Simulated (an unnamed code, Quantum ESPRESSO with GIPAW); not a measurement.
**MgF2 (Sellaite): from the crystal structure to its NMR spectrum**

The task is to compute the NMR parameters of MgF2 (Sellaite) site by site.

What was measured: 19F isotropic shift -197.3 ppm, 25Mg quadrupolar coupling 3.51 MHz and 25Mg asymmetry η_Q 0.32, in “NMR parameters in alkali, alkaline earth and rare earth fluorides from first principle calculations” (2011; arXiv:1105.1645). Shifts are on the scales named with the reference lines below. Signs of C_Q are not measured. The 25Mg shift is -4 ppm against aqueous Mg2+, in “NMR parameters in alkali, alkaline earth and rare earth fluorides from first principle calculations” (2011; arXiv:1105.1645).

Program: Quantum ESPRESSO with GIPAW 8.0dev (patched build). Level of theory: DFT, PBE, plane-wave PAW (pslibrary 1.0.0 recipes), scalar-relativistic, GIPAW; a patched development version of the program. Results are calculated unless marked as measured.

**1. The starting structure**

It takes space group P4_2/mnm (No. 136, tetragonal). Conventional cell: a = 4.698 Å, b = 4.698 Å, c = 3.093 Å, α = 90.00°, β = 90.00°, γ = 90.00°. Mg has 6 F at 2.02 Å nearest. F has 3 Mg at 2.02 Å nearest. Farther neighbours and most contacts between anions are not listed.

The cell is an entry of the Crystallography Open Database.

This structure had its atoms and cell relaxed beforehand (DFT, PBE, plane-wave PAW, default files (PAW set soft_2), scalar-relativistic, the unnamed code), starting from the database entry, since shieldings follow bond lengths closely.

**2. The SCF step**

The shielding is a linear response of the occupied states, which this run provides. It is converged far beyond what an energy needs, since the response uses the wavefunctions themselves. No empty states are asked for: the response is solved without them. The mesh has a spacing of 0.34 Å⁻¹ at most. The PAW files were made with ld1.x from the pslibrary 1.0.0 recipes, with GIPAW reconstruction switched on.

File scf.in:

```
&control
  calculation = 'scf'
  prefix = 'x'
  outdir = './tmp/'
  pseudo_dir = './'
/
&system
  ibrav = 0
  nat = 6
  ntyp = 2
  ecutwfc = 65
  ecutrho = 390
  nbnd = 24
/
&electrons
  conv_thr = 1.0d-10
  mixing_beta = 0.7
  electron_maxstep = 100
/
ATOMIC_SPECIES
  Mg 24.305 Mg.pbe-spnl-kjpaw_psl.1.0.0-gipaw.UPF
  F 18.998 F.pbe-n-kjpaw_psl.1.0.0-gipaw.UPF
CELL_PARAMETERS angstrom
  4.69818647 -0.00000000 0.00000000
  -0.00000000 4.69818647 0.00000000
  0.00000000 0.00000000 3.09281390
ATOMIC_POSITIONS crystal
  Mg 0.50000000 0.50000000 0.50000000
  Mg 0.00000000 0.00000000 0.00000000
  F 0.80356886 0.19643114 0.50000000
  F 0.69643114 0.69643114 0.00000000
  F 0.19643114 0.80356886 0.50000000
  F 0.30356886 0.30356886 0.00000000
K_POINTS automatic
  4 4 6 1 1 1
```

Command:

```
> mpirun -np 2 pw.x -nk 2 -in scf.in > scf.out
```

Log:

```text
using ibrav=0 with symmetry is DISCOURAGED, use correct ibrav instead

     bravais-lattice index     =            0
     lattice parameter (alat)  =       8.8783  a.u.
     unit-cell volume          =     460.6922 (a.u.)^3
     number of atoms/cell      =            6
     number of atomic types    =            2
     number of electrons       =        48.00
     number of Kohn-Sham states=           24
     kinetic-energy cutoff     =      65.0000  Ry
     charge density cutoff     =     390.0000  Ry
     scf convergence threshold =      1.0E-10
     mixing beta               =       0.7000
     number of iterations used =            8  plain     mixing
     Exchange-correlation= SLA-PW-PBX-PBC
                           (   1   4   3   4   0   0   0)
[...]
Mg               10.00    24.30500     Mg( 1.00)
     F                 7.00    18.99800     F ( 1.00)

     16 Sym. Ops., with inversion, found ( 8 have fractional translation)
[...]
number of k points=     9
[...]
Dense  grid:    59933 G-vectors     FFT dimensions: (  60,  60,  40)

     Smooth grid:    32565 G-vectors     FFT dimensions: (  48,  48,  30)

     Check: negative core charge=   -0.000017

     Initial potential from superposition of free atoms

     starting charge      47.9982, renormalised to      48.0000
     Starting wfcs are   26 randomized atomic wfcs

     Self-consistent Calculation

     iteration #  1     ecut=    65.00 Ry     beta= 0.70
     Davidson diagonalization with overlap
     ethr =  1.00E-02,  avg # of iterations =  2.0

     total energy              =    -520.84166258 Ry
     estimated scf accuracy    <       0.71843920 Ry

     iteration #  2     ecut=    65.00 Ry     beta= 0.70
     Davidson diagonalization with overlap
     ethr =  1.50E-03,  avg # of iterations =  4.0

     total energy              =    -521.06907837 Ry
     estimated scf accuracy    <       0.59626443 Ry

     iteration #  3     ecut=    65.00 Ry     beta= 0.70
     Davidson diagonalization with overlap
     ethr =  1.24E-03,  avg # of iterations =  2.0

     total energy              =    -521.17985160 Ry
     estimated scf accuracy    <       0.00310982 Ry

[...]
total energy              =    -521.18272950 Ry
[...]
iteration #  8     ecut=    65.00 Ry     beta= 0.70
     Davidson diagonalization with overlap
     ethr =  9.77E-10,  avg # of iterations =  2.0

     total energy              =    -521.18272952 Ry
     estimated scf accuracy    <       0.00000005 Ry

     iteration #  9     ecut=    65.00 Ry     beta= 0.70
     Davidson diagonalization with overlap
     ethr =  1.02E-10,  avg # of iterations =  3.6

     End of self-consistent calculation
     [one-electron energies left out]

!    total energy              =    -521.18272954 Ry
     total all-electron energy =     -1601.374154 Ry
     estimated scf accuracy    <          4.8E-11 Ry

     The total energy is the sum of the following terms:
     one-electron contribution =    -287.40223087 Ry
     hartree contribution      =     160.93763888 Ry
     xc contribution           =     -74.05258477 Ry
     ewald contribution        =    -246.06388353 Ry
     one-center paw contrib.   =     -74.60166925 Ry

     convergence has been achieved in   9 iterations
[...]
JOB DONE.
```

It converged in 9 cycles to an estimated accuracy of 5e-11 Ry, on 9 irreducible k-points.

**3. Shieldings**

A uniform field breaks periodicity, so gipaw.x applies it as a wave of small q and takes the limit. It solves for the first-order states, builds the induced current and gets the field at each nucleus by Biot–Savart; the PAW spheres add what the smooth waves miss near the nuclei. pawproj makes the reconstruction use the PAW data sets' own projectors.

File nmr.in:

```
&inputgipaw
  job = 'nmr'
  prefix = 'x'
  tmp_dir = './tmp/'
  restart_mode = 'from_scratch'
  verbosity = 'low'
  q_gipaw = 0.01
  spline_ps = .true.
  conv_threshold = 1.0d-14
  use_nmr_macroscopic_shape = .true.
  pawproj(1) = .true.
  pawproj(2) = .true.
/
```

Command:

```
> mpirun -np 2 gipaw.x -in nmr.in > nmr.out
```

Log:

```text
[banner, memory and clock lines left out]
[a note of our patched build left out]

     Parallelizing q-star over 1 images

     IMPORTANT: XC functional enforced from input :
     Exchange-correlation= PBE
                           (   1   4   3   4   0   0   0)
     Any further DFT definition will be discarded
     Please, verify this is what you really want

     Check: negative core charge=   -0.000017
[...]
alpha_pv=    141.8599 eV

     spline_ps is .false., expect some extrapolation errors

     q-space interpolation up to    78.00 Rydberg

     GIPAW job: nmr
     NMR macroscopic correction: yes
             0.6667          0.0000          0.0000
             0.0000          0.6667          0.0000
             0.0000          0.0000          0.6667
[...]
Computing the magnetic susceptibility     isolve=0    ethr=  0.1000E-13
     Starting from scratch
     k-point #    1 of     9      pool #  1
     cdiaghg: 9 of 62 basis vectors are nearly dependent and left out; further cases are not reported
     cdiaghg: 9 of 62 basis vectors are nearly dependent and left out; further cases are not reported
[...]
End of magnetic susceptibility calculation

     f-sum rule (1st term):
           -35.1891          0.0000          0.0000
             0.0000        -35.1891          0.0000
             0.0000          0.0000        -35.2014

     f-sum rule (2nd term):
            -1.7439          0.0000          0.0000
             0.0000         -1.7439          0.0000
             0.0000          0.0000         -1.7315

     f-sum rule (should be   -36.9299):
           -36.9330          0.0000          0.0000
             0.0000        -36.9330          0.0000
             0.0000          0.0000        -36.9329

[... susceptibilities left out ...]
     Contributions to the NMR chemical shifts: -------------------------------

     Macroscopic shape contribution in ppm:                    8.33
             8.3548         -0.0000         -0.0000
            -0.0000          8.3548         -0.0000
            -0.0000         -0.0000          8.2734

     Core contribution in ppm:

     Atom  1  Mg  pos: (  0.500000  0.500000  0.329150)  core sigma:         412.82
     Atom  2  Mg  pos: (  0.000000  0.000000  0.000000)  core sigma:         412.82
     Atom  3  F   pos: (  0.803569  0.196431  0.329150)  core sigma:         306.42
     Atom  4  F   pos: (  0.696431  0.696431  0.000000)  core sigma:         306.42
     Atom  5  F   pos: (  0.196431  0.803569  0.329150)  core sigma:         306.42
     Atom  6  F   pos: (  0.303569  0.303569  0.000000)  core sigma:         306.42

     Bare contribution in ppm:

     Atom  1  Mg  pos: (  0.500000  0.500000  0.329150)  bare sigma:          95.11
[...]
Atom  2  Mg  pos: (  0.000000  0.000000  0.000000)  bare sigma:          95.11
[...]
Atom  3  F   pos: (  0.803569  0.196431  0.329150)  bare sigma:         102.17
[...]
Atom  4  F   pos: (  0.696431  0.696431  0.000000)  bare sigma:         102.17
[...]
Atom  5  F   pos: (  0.196431  0.803569  0.329150)  bare sigma:         102.17
[...]
Atom  6  F   pos: (  0.303569  0.303569  0.000000)  bare sigma:         102.17
[...]
Diamagnetic contribution in ppm:

     Atom  1  Mg  pos: (  0.500000  0.500000  0.329150)  dia sigma:         170.04
[...]
Atom  2  Mg  pos: (  0.000000  0.000000  0.000000)  dia sigma:         170.04
[...]
Atom  3  F   pos: (  0.803569  0.196431  0.329150)  dia sigma:          43.36
[...]
Atom  4  F   pos: (  0.696431  0.696431  0.000000)  dia sigma:          43.36
[...]
Atom  5  F   pos: (  0.196431  0.803569  0.329150)  dia sigma:          43.36
[...]
Atom  6  F   pos: (  0.303569  0.303569  0.000000)  dia sigma:          43.36
[...]
Paramagnetic contribution in ppm:

     Atom  1  Mg  pos: (  0.500000  0.500000  0.329150)  para sigma:         252.88
[...]
Atom  2  Mg  pos: (  0.000000  0.000000  0.000000)  para sigma:         252.88
[...]
Atom  3  F   pos: (  0.803569  0.196431  0.329150)  para sigma:         207.92
[...]
Atom  4  F   pos: (  0.696431  0.696431  0.000000)  para sigma:         207.92
[...]
Atom  5  F   pos: (  0.196431  0.803569  0.329150)  para sigma:         207.92
[...]
Atom  6  F   pos: (  0.303569  0.303569  0.000000)  para sigma:         207.92
[...]
Paramagnetic US occ-occ contribution in ppm:

     Atom  1  Mg  pos: (  0.500000  0.500000  0.329150)  para_oo sigma:          -1.73
[...]
Atom  2  Mg  pos: (  0.000000  0.000000  0.000000)  para_oo sigma:          -1.73
[...]
Atom  3  F   pos: (  0.803569  0.196431  0.329150)  para_oo sigma:          -2.47
[...]
Atom  4  F   pos: (  0.696431  0.696431  0.000000)  para_oo sigma:          -2.47
[...]
Atom  5  F   pos: (  0.196431  0.803569  0.329150)  para_oo sigma:          -2.47
[...]
Atom  6  F   pos: (  0.303569  0.303569  0.000000)  para_oo sigma:          -2.47
[...]
Paramagnetic US L_R Q_R contribution in ppm:

     Atom  1  Mg  pos: (  0.500000  0.500000  0.329150)  para_lq sigma:        -361.47
[...]
Atom  2  Mg  pos: (  0.000000  0.000000  0.000000)  para_lq sigma:        -361.47
[...]
Atom  3  F   pos: (  0.803569  0.196431  0.329150)  para_lq sigma:        -299.41
[...]
Atom  4  F   pos: (  0.696431  0.696431  0.000000)  para_lq sigma:        -299.41
[...]
Atom  5  F   pos: (  0.196431  0.803569  0.329150)  para_lq sigma:        -299.41
[...]
Atom  6  F   pos: (  0.303569  0.303569  0.000000)  para_lq sigma:        -299.41
[...]
Total NMR chemical shifts in ppm: ---------------------------------------
     (adopting the Simpson convention for anisotropy and asymmetry)-----------

     Atom  1  Mg  pos: (  0.500000  0.500000  0.329150)  Total sigma:         575.98
           572.4852         -3.5085         -0.0000
            -3.5085        572.4852          0.0000
             0.0000         -0.0000        582.9764

     Mg      1    anisotropy:    -10.51    eta:    0.9967
[...]
Atom  2  Mg  pos: (  0.000000  0.000000  0.000000)  Total sigma:         575.98
[... its tensor is left out ...]
     Atom  3  F   pos: (  0.803569  0.196431  0.329150)  Total sigma:         366.32
           366.9922        -19.0745         -0.0000
           -19.0745        366.9922         -0.0000
            -0.0000         -0.0000        364.9827

     F       3    anisotropy:     29.62    eta:    0.8643
[...]
Atom  4  F   pos: (  0.696431  0.696431  0.000000)  Total sigma:         366.32
[... its tensor is left out ...]
     Atom  5  F   pos: (  0.196431  0.803569  0.329150)  Total sigma:         366.32
[... its tensor is left out ...]
     Atom  6  F   pos: (  0.303569  0.303569  0.000000)  Total sigma:         366.32
[... its tensor is left out ...]
```

The f-sum rule is met to 0.0031 of 36.9 (0.008 %). Converged shieldings require that this miss be small, but a small miss does not prove them.

From the symmetric part of each tensor, with principal values σ11 ≤ σ22 ≤ σ33: σ_iso is their mean, the span is σ33 − σ11 and the skew 3(σ_iso − σ22)/span. (gipaw.x prints an anisotropy in another convention.)

| site | atom no. | atoms in cell | σ_iso (ppm) | span (ppm) | skew |
| --- | --- | --- | --- | --- | --- |
| Mg | 1 | 2 | 567.7 | 14.1 | 0.00 |
| F | 3 | 4 | 358.0 | 38.1 | 0.10 |

The printed totals hold a macroscopic shape term of 8.3 ppm, which is taken off the shieldings here and below (some reference lines add a sphere's term back, as they say). It is the term of a spherical sample, from the valence susceptibility, a rough estimate, since the susceptibility converges slowly and lacks part of the PAW terms. Differences within the crystal don't depend on it, but shieldings of different compounds can't be compared to better than a few ppm without it.

In this run the largest span is that of F (site symmetry m2m), with principal values 339.6, 356.7 and 377.7 ppm.

How the isotropic values are made up (ppm). The core part is that of the free atom's core; bare is the current of the smooth valence states; the last two are what the PAW spheres add to the diamagnetic and the paramagnetic current:

| site | core | bare | reconstruction, dia | reconstruction, para |
| --- | --- | --- | --- | --- |
| Mg | 412.8 | 95.1 | 170.0 | -110.3 |
| F | 306.4 | 102.2 | 43.4 | -94.0 |

**4. Field gradients**

25Mg has a quadrupole moment, which couples to the field gradient and broadens the lines. The gradient is a property of the ground-state density and needs no response; it is taken from a second code that counts the whole PAW charge. C_Q = eQV_zz/h, with Q = 0.1994 barn for 25Mg.

This step: DFT, PBE, plane-wave PAW, default files (PAW set soft_2), scalar-relativistic, field gradients (unnamed code), on the same atoms.

File input.yaml:

```yaml
crystal:
  lattice:
    - [4.6981864728, 0.0, 0.0]
    - [0.0, 4.6981864728, 0.0]
    - [0.0, 0.0, 3.0928139029]
  atoms:
    - { symbol: Mg, position: [0.5, 0.5, 0.5] }
    - { symbol: Mg, position: [0.0, 0.0, 0.0] }
    - { symbol: F, position: [0.803568858, 0.196431142, 0.5] }
    - { symbol: F, position: [0.696431142, 0.696431142, 0.0] }
    - { symbol: F, position: [0.196431142, 0.803568858, 0.5] }
    - { symbol: F, position: [0.303568858, 0.303568858, 0.0] }
kpoints:
  mp_grid: { grid: [4, 4, 6] }
scf:
  occupations: { method: fixed }
hamiltonian:
  xc: pbe
output:
  forces: false
  stress: false
  efg: { quadrupole_moments_barn: { Mg: 0.1994 } }
```

Command:

```
> dft run input.yaml --threads 2 --pin off --max-ram 4096MiB --backend cpu --events-out ev --progress --plain --runs-dir out
```

Log:

```text
[... set-up, SCF cycles and energies left out ...]
--- PAW observables at the nuclei: V_zz in 10²¹ V/m², potentials from the cell's mean, atoms counted from 1 ---
  atom   1  Mg V_zz =    +0.649080   η = 0.5257   by run symmetry: allowed   C_q = +3.1295 MHz
  atom   2  Mg V_zz =    +0.649080   η = 0.5257   by run symmetry: allowed   C_q = +3.1295 MHz
  atom   3  F  V_zz =    -5.143566   η = 0.3599   by run symmetry: allowed
  atom   4  F  V_zz =    -5.143566   η = 0.3599   by run symmetry: allowed
  atom   5  F  V_zz =    -5.143566   η = 0.3599   by run symmetry: allowed
  atom   6  F  V_zz =    -5.143566   η = 0.3599   by run symmetry: allowed
[the lines on potentials at the nuclei are left out]
```

The job ended after 0.98 s (2 threads; peak memory 0.33 GiB; 1.8 s of CPU time).

The same from gipaw.x, job efg, which warns that it leaves out the neighbours' augmentation charge. V_zz in 10²¹ V/m²:

| site | unnamed code | gipaw.x | η_Q, first | η_Q, second |
| --- | --- | --- | --- | --- |
| Mg | 0.649 | 0.344 | 0.53 | 0.68 |
| F | -5.144 | -6.779 | 0.36 | 0.45 |

Among gradients over 0.05 the ratio is farthest from one on Mg, by 47 %; the first column is used below.

Among nuclei of half-integer spin the second-order effect is largest for 25Mg on Mg (spin 5/2, C_Q 3.13 MHz): at 9.4 T it moves the centre of gravity of the MAS line by -107 ppm from δ_iso, and by a quarter of that at twice the field, by δ_Q = −(3/40)(C_Q/ν0)²(1 + η²/3)[I(I+1) − 3/4]/[I²(2I−1)²] × 10⁶ ppm with ν0 = 24.5 MHz.

**5. NMR parameters by site**

A shielding is counted from the bare nucleus and a shift from a reference compound, with the opposite sign. A fitted line does better than one reference, as its slope takes up part of the functional's error.

To turn shieldings into shifts, lines fitted to measured solids are used. 19F: δ = (115.7 − σ) / 1.171, zero at CFCl3, fitted to 6 measured values, from BaF2, CdF2, KF, LiF, NaF and ZnF2, with a scatter of 6.5 ppm r.m.s. (this compound left out) (CaF2 fall off this line, as semilocal functionals put their cations' empty d or f shells too low, and are left out), on σ without the shape term. Kinds of site that fitted badly were split off after the misses were seen, so the scatter is that of the points kept.

Covalently bonded atoms count as neighbours within 1.18 times the sum of their radii. Otherwise a cation's neighbours lie within 1.2 times its shortest bond (1.3 for large cations, each anion's radius taken off where they differ), and an anion's are the cations that count it.

| site | atom no. | atoms in cell | surroundings | bonds (Å) | δ_iso (ppm) | C_Q (MHz) | η_Q |
| --- | --- | --- | --- | --- | --- | --- | --- |
| Mg | 1 | 2 | MgF6 | 2.02 to 2.02 | - | 3.13 | 0.53 |
| F | 3 | 4 | bound to Mg3 | 2.02 to 2.02 | -206.9 | - | - |

Simulated spectrum, 19F MAS at 100 kHz, 9.4 T (376.7 MHz), lines broadened by 2 ppm; rigid lattice, with dipolar and J couplings left out: a single narrow line at -206.9 ppm.

(Part 1 of 2 ends here.)

[Banner, clock, file and message-heading lines were taken out of the pw.x and gipaw.x logs.]

[Logs are printed without paths, hosts, clocks, repeated set-up lines and the standing remarks that a program may print on its own settings, such as how far it seeks lower states.]

[Hosts, paths, dates, database ids (printed as entryN), source tags and the programs' standing remarks are cut or masked in the printed files.]

[Where no reference line passes its bar on scatter, no shift is given, so a measured shift of this compound may stand uncompared.]
